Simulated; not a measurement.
# AlN (P6_3mc): Al_N, q = −1, part 2 of 2

Wanted: the geometry of Al_N at charge −1 in AlN (P6_3mc), and the states that it brings. We take a cell of 72 host atoms with 1 N taken out and 1 Al put in.

Plane-wave PAW DFT, r2SCAN; relaxation and single points of a defect supercell at fixed charge in a uniform background.

So far: Set-up; Geometry, r2SCAN.

### Step 3. Single point

Level of this step: plane-wave PAW DFT, r2SCAN; single point of a charged defect supercell on the structure relaxed with r2SCAN; PAW set soft_1.

Defect states can disperse in a cell of this size, so the energy is taken again at a 2×2×2 shifted mesh, on the relaxed structure. This run also reports how far each state near the gap is spread, and the spin density at the nuclei.

The sampling is now a 2×2×2 shifted mesh.

Input file qm1_M1.point/input.yaml:

```yaml
crystal:
  checkpoint: "../qm1_M1.relax.run"
  host: checkpoint
total_charge: -1
basis:
  ecutwfc: 500
  xc_grid: 2
hamiltonian:
  xc: r2scan
  pseudopotentials: { kind: paw, paw: { folder: soft_1 } }
kpoints:
  mp_grid: { grid: [2, 2, 2], shift: [0.5, 0.5, 0.5] }
magnetization:
  spin_polarized: true
  initial_magnetization: 1
  spin_locking: { lock_magnetization: hard }
scf:
  occupations: { method: fermi_dirac, width: 0.01 }
  max_iter: 80
output:
  forces: true
  eigenvalues: true
  charged_corrections:
    epsilon: [4.49, 4.49, 4.72]
    static_epsilon: [8.15, 8.15, 9.65]
    defect_position: [0.555556, 0.444444, 0.440398]
  eigenstates: { localisation: true }
  populations: true
  efg: {}
  band_densities: [{ bands: [v1, v1] }, { bands: [c1, c1] }]
  write_density: true
  write_potential: true
  volumetric_format: npy
  elf: true
checkpoint:
  read: "../qm1_M1.relax.run"
  write: "../qm1_M1.point.run"
  compress: false
  write_wavefunctions: false
  write_every: 100000
```

Run with:

```bash
dft run input.yaml --threads 4 --pin off --max-ram 7536MiB --backend cpu --events-out ev --progress --plain --runs-dir out
```

Numbers of over 12 decimals in the logs are rounded to 6 here.

What it wrote:

```text
[...]
crystal.checkpoint: the structure is that of <dir>, a `relax` run, at its step 10: its result, under r2scan at a charge of -1 e; 72 atoms read, 0 with a starting moment; crystal.structure_sha256 for this input is
[...]
Crystal: 72 atoms, lattice volume = 748.907 Å³
Basis set: ecut = 500 eV, 18913 PW (Γ), exchange–correlation on 144×144×150 points (8 copies of the dense FFT grid, shifted against one another)
Bands: 216, of which v1, the nominal top of the filled ones, is band 144 counted from 1 (143 counted from 0)
Symmetry: 1 space group operations
[...]
k-points: 4 of 8 (time reversal used)
[...]
Stability of the state it starts from, as read at its close in the collinear treatment: not read, because the mixer in use, unlike msr1, does not test its closes by its own steps (another_mixer); its run was given moments
Starting moments: Σ|m| = 1 μB on 72 of 72 sites; this step starts from the density that it was given
[...]
SCF iter  10: F=-33558.267494 eV  HF=-33558.267494 eV  |F-HF|=1.07e-9  |Δ(HF+E_count)|=   1.07e-9  Δρ=3.75e-7 (↑3.75e-7 ↓3.32e-7)  dr2=2.85e-9  dr2_τ=1.88e-11  dr2_m=1.89e-10  M=1.000 μB ∫|m|=1.248 μB  ethr=1.01e-11  ⟨swp⟩=7.0  Hψ=6969  notcnv=0
SCF 1 converged in 10 iterations: F = -33558.267494 eV  dr2 = 2.85e-9
[...]
this state was not tested for a lower state beside it, because the mixer in use, unlike msr1, does not test its closes by its own steps (another_mixer; see scf.mixing.algorithm and scf.lower_state_search)
SCF converged after 10 iterations
Magnetization: 1.0000 μB (144.0000 up, 143.0000 down)
Absolute magnetization: 1.2594 μB (∫|ρ↑−ρ↓|, with the PAW one-centre terms)
[...]
Per-site moments (μB) at R_I (Å): [(8.784484402834783e-5, 0.778696), (-0.000131876, 0.774024), (-0.00448504, 0.749819), [... 69 left out ...]
Free energy (F): -33558.267494 eV
[...]
Internal energy: -33558.267494 eV  (E = F + TS)
E sigma→0 (E₀):  -33558.267494 eV
Fermi energy:    10.678759 (↑ 11.333059, ↓ 10.678759) eV
[...]
--- Forces (eV/Å), atoms counted from 1 ---
  atom   1  Al     0.01891101    -0.03320702    -0.03976013
  atom   2  Al    -0.04744713     0.03971370    -0.01990562
  [... 8 atoms left out ...]
  atom  11  N      0.02482293    -0.01711390     0.02765025
  [... 14 atoms left out ...]
  atom  26  Al    -0.03836350     0.02951266    -0.01715552
  atom  27  N      0.03877538    -0.01510381     0.00951659
  [... 5 atoms left out ...]
  atom  33  Al     0.01278060    -0.00206182    -0.03210704
  atom  34  Al    -0.01000340     0.00234449    -0.04834039
  atom  35  Al     0.01550286    -0.01327820     0.06347198
  [... 1 atom left out ...]
  atom  37  Al     0.04028949    -0.02991378    -0.01224517
  [... 5 atoms left out ...]
  atom  43  N      0.03299210    -0.02361800     0.03005569
  [... 14 atoms left out ...]
  atom  58  Al    -0.04579302     0.00851402    -0.02791948
  atom  59  N      0.04538079    -0.02242558     0.02430666
  [... 13 atoms left out ...]
  max |Σ_I F_I| component: 4.55e-2 eV/Å
--- PAW observables at the nuclei: V_zz in 10²¹ V/m², potentials from the cell's mean, atoms counted from 1 ---
  [... 20 lines on atoms farther from the defect left out ...]
  atom  11  N  V_zz =    -1.410126   η = 0.4969   by run symmetry: allowed
            electrostatic potential = -516.835783 V   contact ρ = 1411.302921 e/Å³   contact ρ_s (e/Å³): all electrons +0.356897, valence +0.400346
  [... 28 lines on atoms farther from the defect left out ...]
  atom  26  Al V_zz =    +1.216989   η = 0.8798   by run symmetry: allowed
[...]
atom  27  N  V_zz =    -1.314185   η = 0.5589   by run symmetry: allowed
[...]
atom  33  Al V_zz =    +0.365306   η = 0.9282   by run symmetry: allowed
[...]
atom  34  Al V_zz =    +1.127434   η = 0.4658   by run symmetry: allowed
[...]
atom  35  Al V_zz =    +7.436984   η = 0.2680   by run symmetry: allowed
[...]
atom  37  Al V_zz =    +2.648137   η = 0.0105   by run symmetry: allowed
[...]
atom  43  N  V_zz =    -1.367482   η = 0.5192   by run symmetry: allowed
[...]
atom  58  Al V_zz =    +1.234840   η = 0.9686   by run symmetry: allowed
[...]
atom  59  N  V_zz =    -1.360486   η = 0.5555   by run symmetry: allowed
[...]
F Makov-Payne    = n/a  (the rows are of the electrons' constant alone; dft place-levels tells what screens the charge)
[...]
--- Band table (eV; the first three rows and the last of 8) ---
[...]
[... further k-points left out ...]
--- Löwdin populations: 72 sites ---
  site symbol       q [e]    m [muB]
     0     Al      1.8528    -0.0000
     1     Al      1.8509    -0.0012
  [... 8 atoms left out ...]
    10      N      6.0664     0.0458
  [... 14 atoms left out ...]
    25     Al      2.1415     0.0489
    26      N      6.0573     0.0524
  [... 5 atoms left out ...]
    32     Al      2.1110    -0.0167
    33     Al      2.0813     0.1824
    34     Al      3.6469     0.4857
  [... 1 atom left out ...]
    36     Al      1.8922    -0.0117
  [... 5 atoms left out ...]
    42      N      6.0656     0.0479
  [... 14 atoms left out ...]
    57     Al      2.1436     0.0437
    58      N      6.0575     0.0508
  [... 13 atoms left out ...]
  spilling = 0.008734 (of n_electrons = 287.000000)
--- Band densities, each state counted as filled ---
  window                                       electrons  max residual (eV)  cut levels
  bands: [v1, v1]                    1.000000 + 1.000000             2.6e-4           0
  bands: [c1, c1]                    1.000000 + 1.000000             8.7e-5           0
```

Run time: 3.2 min. Hardware: 4 threads of Arm Neoverse V1, shared host; peak memory 4.5 GiB; 13 min of CPU time.

In the SCF lines HF is the Harris–Foulkes energy and dr2 the Hartree energy of the density residual, in eV; the loop may stop once dr2 is under the threshold and the program's other checks hold. Hψ counts applications of the Hamiltonian.

Under r2SCAN at a 2×2×2 shifted mesh the largest force component on this structure is 0.13 eV/Å, so it isn't at rest in these settings.

States next to the filling edge at the first k-point, on the run's own zero (eigenstates.tsv). The participation number counts the atoms that a state is spread over, of 72; bands count from 0.

| spin | band | energy (eV) | occupation | participation | largest share on | share |
| --- | --- | --- | --- | --- | --- | --- |
| down | 137 | 6.593 | 1.00 | 36.8 | N60 | 0.06 |
| down | 138 | 6.625 | 1.00 | 34.5 | N39 | 0.07 |
| down | 139 | 6.722 | 1.00 | 26.4 | N39 | 0.14 |
| down | 140 | 7.141 | 1.00 | 11.7 | Al35 | 0.25 |
| down | 141 | 9.729 | 1.00 | 7.8 | Al35 | 0.30 |
| down | 142 | 9.970 | 1.00 | 6.8 | Al35 | 0.31 |
| down | 143 | 11.024 | 0.00 | 7.4 | Al35 | 0.30 |
| down | 144 | 12.689 | 0.00 | 48.2 | Al58 | 0.05 |
| down | 145 | 12.776 | 0.00 | 55.2 | Al35 | 0.05 |
| down | 146 | 13.025 | 0.00 | 52.0 | Al58 | 0.06 |
| down | 147 | 13.070 | 0.00 | 63.8 | Al53 | 0.03 |
| up | 138 | 6.614 | 1.00 | 33.9 | N39 | 0.07 |
| up | 139 | 6.712 | 1.00 | 30.1 | N39 | 0.12 |
| up | 140 | 6.811 | 1.00 | 17.8 | Al35 | 0.17 |
| up | 141 | 9.583 | 1.00 | 6.6 | Al35 | 0.32 |
| up | 142 | 9.636 | 1.00 | 7.7 | Al35 | 0.30 |
| up | 143 | 9.843 | 1.00 | 6.8 | Al35 | 0.31 |
| up | 144 | 12.668 | 0.00 | 48.0 | Al58 | 0.05 |
| up | 145 | 12.767 | 0.00 | 55.2 | Al35 | 0.05 |
| up | 146 | 12.962 | 0.00 | 49.0 | Al58 | 0.07 |
| up | 147 | 13.056 | 0.00 | 62.5 | Al34 | 0.03 |
| up | 148 | 13.112 | 0.00 | 63.5 | Al26 | 0.04 |

Under r2SCAN at the first k-point of a 2×2×2 shifted mesh, the highest filled state is spin down, spread over 7 of 72 atoms, and the lowest empty one, 1.05 eV above it, is spin down, spread over 7 of 72 atoms.

Valence electrons by atom (Löwdin), nearest atoms first, with the excess over far atoms of the same element, which can also hold differences between inequivalent host sites (the log counts sites from 0):

| atom | distance from the centre (Å) | electrons | excess |
| --- | --- | --- | --- |
| Al35 | 0.17 | 3.647 | 1.776 |
| Al34 | 2.17 | 2.081 | 0.210 |
| Al58 | 2.18 | 2.144 | 0.273 |
| Al26 | 2.18 | 2.141 | 0.271 |
| Al33 | 2.44 | 2.111 | 0.240 |
| Al37 | 2.86 | 1.892 | 0.021 |
| N59 | 3.14 | 6.058 | -0.020 |
| N27 | 3.14 | 6.057 | -0.020 |

The largest moments in the atoms' spheres: Al35 0.13, Al34 0.04, N27 0.04, N59 0.04, N43 0.04, N11 0.04 μB.

Isotropic hyperfine couplings from the contact spin densities (Fermi contact term with core polarisation, no dipolar part), the largest:

| atom | isotope | distance from the centre (Å) | contact spin density (e/Å³) | A (MHz) |
| --- | --- | --- | --- | --- |
| Al34 | 27Al | 2.17 | 1.96 | 338.9 |
| Al26 | 27Al | 2.18 | 0.450 | 77.8 |
| Al58 | 27Al | 2.18 | 0.390 | 67.3 |
| Al35 | 27Al | 0.17 | 0.344 | 59.4 |
| Al42 | 27Al | 4.78 | 0.196 | 33.9 |
| Al10 | 27Al | 4.78 | 0.187 | 32.3 |
| Al33 | 27Al | 2.44 | -0.127 | -22.0 |
| N27 | 14N | 3.14 | 0.414 | 19.8 |
| N59 | 14N | 3.14 | 0.399 | 19.1 |
| N43 | 14N | 3.15 | 0.376 | 18.0 |

Spin density in the ac plane at fractional y = 0.444, through the centre, with atoms of Al and N within 0.45 Å of it.

Ten even steps from '_' (-0.01 e/Å³) to '@' (0.11 e/Å³), each cell a mean:
```
....................................................
....................................................
....................................................
....................................................
....................................................
....................................................
....................................................
........................________....__..............
......................__________........__..........
........................________..::::....____......
..............____..::--::____..--====::..__........
................__::==**++::__::**##**--............
......::--::**--..::**@@@@==..::**@@##--..::**--::::
......::----%%==..::**@@%%--....==##++::..::%%==--::
............::..__..==****--....::==--::....::......
................__..::----::____..::::....__........
..............____..........______........__........
................______....________..................
......................____________..................
....................................................
....................................................
....................................................
....................................................
....................................................
```
Columns run along a (9.3 Å), rows up along c (10.0 Å). Atoms in or near the plane, at fractional coordinates: Al at (0.23, 0.25), N at (0.22, 0.44), Al at (0.22, 0.75), N at (0.22, 0.94), Al at (0.56, 0.20), Al at (0.56, 0.42), Al at (0.56, 0.73), N at (0.56, 0.94), Al at (0.89, 0.25), N at (0.89, 0.44), Al at (0.89, 0.75), N at (0.89, 0.94).

Valence density in the ac plane at fractional y = 0.444, through the centre, with atoms of Al and N within 0.45 Å of it. It is the smooth field of the valence electrons, not physical close to the nuclei.

Values in e/Å³, 13 rows by 16 columns, each cell a mean:
```
0.3 0.3 1.4 3.2 2.1 0.4 0.2 0.7 2.6 2.8 0.8 0.2 0.3 1.8 3.3 1.6
0.2 0.1 0.6 1.6 1.0 0.2 0.1 0.4 1.3 1.4 0.4 0.1 0.2 0.8 1.7 0.8
0.2 0.2 0.2 0.2 0.2 0.2 0.2 0.2 0.2 0.2 0.2 0.2 0.2 0.2 0.2 0.2
0.4 0.5 0.3 0.1 0.2 0.4 0.4 0.3 0.1 0.1 0.3 0.4 0.4 0.2 0.1 0.2
0.3 0.3 0.2 0.1 0.1 0.2 0.3 0.2 0.2 0.1 0.2 0.2 0.2 0.1 0.1 0.2
0.1 0.1 0.2 0.2 0.2 0.1 0.2 0.2 0.2 0.2 0.2 0.2 0.1 0.2 0.2 0.2
0.3 0.2 1.0 2.1 1.3 0.3 0.2 0.3 0.2 0.2 0.3 0.2 0.3 1.2 2.2 1.1
0.2 0.2 1.2 2.8 1.7 0.3 0.2 0.2 0.1 0.1 0.2 0.2 0.3 1.5 2.9 1.3
0.1 0.1 0.3 0.6 0.4 0.1 0.1 0.2 0.3 0.4 0.2 0.1 0.1 0.3 0.6 0.3
0.3 0.3 0.2 0.1 0.1 0.2 0.2 0.2 0.2 0.2 0.2 0.2 0.2 0.1 0.1 0.2
0.4 0.5 0.3 0.1 0.2 0.4 0.5 0.3 0.1 0.1 0.3 0.4 0.4 0.2 0.1 0.2
0.2 0.2 0.1 0.1 0.1 0.2 0.3 0.2 0.1 0.1 0.2 0.3 0.2 0.1 0.1 0.1
0.2 0.2 0.4 0.7 0.5 0.2 0.1 0.3 0.6 0.6 0.3 0.1 0.2 0.4 0.7 0.4
```
Columns run along a (9.3 Å), rows up along c (10.0 Å). Atoms in or near the plane, at fractional coordinates: Al at (0.23, 0.25), N at (0.22, 0.44), Al at (0.22, 0.75), N at (0.22, 0.94), Al at (0.56, 0.20), Al at (0.56, 0.42), Al at (0.56, 0.73), N at (0.56, 0.94), Al at (0.89, 0.25), N at (0.89, 0.44), Al at (0.89, 0.75), N at (0.89, 0.94).

Electrostatic potential energy in the ac plane at fractional y = 0.444, through the centre, with atoms of Al and N within 0.45 Å of it. With pseudopotentials it is smooth inside the atoms' cores, unlike the true potential.

Ten even steps from '_' (-31 eV) to '@' (12 eV), each cell a mean:
```
######%%==____==%%##**####--__..**%%##**####..__..##
%%%%%%%%--____--%%%%%%%%##..____++%%%%%%%%**______**
@@@@@@@@##----##@@@@@@@@@@++::--%%@@@@@@@@%%++::==%%
@@@@@@%%##****##%%@@@@@@@@%%##%%@@@@@@@@@@%%##**##%%
%%@@%%##++####++##@@@@@@%%**++**##%%@@@@%%****##****
##@@%%****@@@@****%%@@%%****%%##++##@@@@%%++%%@@%%++
%%@@%%****%%%%**##%%@@%%**##@@@@++##@@@@%%++##%%##++
%%@@@@%%**++++**%%@@@@%%**++##****%%@@@@@@##**++**##
@@@@@@@@%%%%%%%%@@@@@@@@%%##****%%@@@@@@@@@@%%%%%%@@
@@@@@@@@@@@@@@@@@@%%@@@@@@@@@@@@@@@@@@@@@@@@@@@@@@@@
%%####%%@@@@@@@@%%%%%%@@@@@@@@@@@@@@%%%%%%@@@@@@@@@@
##****%%%%****%%%%####%%%%######%%%%%%%%%%%%##**##%%
######%%--____==%%%%%%%%##**%%##**%%%%%%@@##..__..##
%%%%%%%%::____==@@@@@@%%**%%@@@@**##@@@@@@**______**
@@@@@@@@##--==##@@@@@@@@##**%%%%**%%@@@@@@%%++--++%%
@@@@@@@@%%****##%%@@@@@@%%##****##@@@@@@@@%%##**##%%
%%@@@@##++****++##@@@@@@@@%%####%%@@@@@@%%****##****
%%@@@@##**@@@@##**%%@@@@##********%%@@@@##++@@@@##++
%%@@@@##++%%%%****%%@@%%**##@@%%**##@@@@##++%%%%****
@@@@@@%%**++++**%%@@@@%%**##@@@@**##@@@@%%##++++**##
@@@@@@@@%%%%%%%%@@@@@@@@##++**++**%%@@@@@@@@%%%%%%@@
@@%%@@@@@@@@@@@@@@@@@@@@%%######%%%%@@@@@@@@@@@@@@@@
%%####%%@@@@@@@@@@%%%%%%@@@@@@@@@@%%%%%%%%@@@@@@@@@@
##****%%%%****%%%%##**##%%%%####%%%%####%%%%##**##%%
```
Columns run along a (9.3 Å; values clipped at the 3rd and 97th percentile), rows up along c (10.0 Å). Atoms in or near the plane, at fractional coordinates: Al at (0.23, 0.25), N at (0.22, 0.44), Al at (0.22, 0.75), N at (0.22, 0.94), Al at (0.56, 0.20), Al at (0.56, 0.42), Al at (0.56, 0.73), N at (0.56, 0.94), Al at (0.89, 0.25), N at (0.89, 0.44), Al at (0.89, 0.75), N at (0.89, 0.94).

From the caveats of place-levels on the r2SCAN run of this state at a 2×2×2 shifted mesh, each cut to its opening words:

- charge −1 (1 μB): its displacements don't fall off away from the defect: farther atoms stand 0.045 Å off the host's places
- charge −1 (1 μB): flagged: stability check not made

### Step 4. Outcome

- charge: −1
- total moment: 1.00 μB, locked in the input
- energy gained in the first finished relaxation of this state as set up: 9.76 eV, from the randomly displaced start
- largest displacement from the ideal sites: 0.54 Å
- neighbours of Al35: Al 2.23, Al 2.24, Al 2.26, Al 2.27, Al 3.03, N 3.12, N 3.12, N 3.13, N 3.15, N 3.15 Å
- correction by place-levels, image charge and alignment (r2SCAN): 0.12 eV
- move of Al35 off its site: 0.17 Å
- highest filled state at the first k-point: spin down, spread over 7 of 72 atoms
- lowest empty state at the first k-point: 1.05 eV above it, spin down, spread over 7 of 72 atoms
- largest contact hyperfine coupling: 339 MHz (27Al, Al34)

In words: At charge −1 the cell relaxes by 9.76 eV from its start (a figure that depends in part on that start) in its first finished relaxation; after the last one (r2SCAN) atoms stand up to 0.54 Å from the ideal sites; at the first k-point the highest filled state is spread over 7 of 72 atoms and the lowest empty one lies 1.05 eV above it. place-levels (r2SCAN) holds charge −1 at 1 μB, and puts (0/−1) at 3.64 eV and (−1/−2) at 3.99 eV above the valence top, with a gap of 4.88 eV. The energy fell by 9.757 eV from the randomly displaced start; against the sites as typed, Al33 ends farthest off, by 0.54 Å, once the mean shift is taken out. Against a neutral run at the same places, place-levels reads the difference in charge as narrow (1.34 Å where it is widest against the cell, wide from 1.40 Å); the carrier so read can be that of either run. Keep in mind: r2SCAN makes the gap too small and tends to spread out bound carriers; force components of up to 0.13 eV/Å remain in a run at the final settings.

[Logs are printed without paths, hosts, clocks, repeated set-up lines and the standing remarks that a program may print on its own settings, such as how far it seeks lower states.]

[Hosts, paths, dates, database ids (printed as entryN), source tags and the programs' standing remarks are cut or masked in the printed files.]

[A defect's name tells the site on which it was built; relaxed atoms can leave that site.]

[For some hosts the program warned that the k-mesh of the response run may be too coarse for force constants and the static dielectric constant; such warnings are not shown here.]
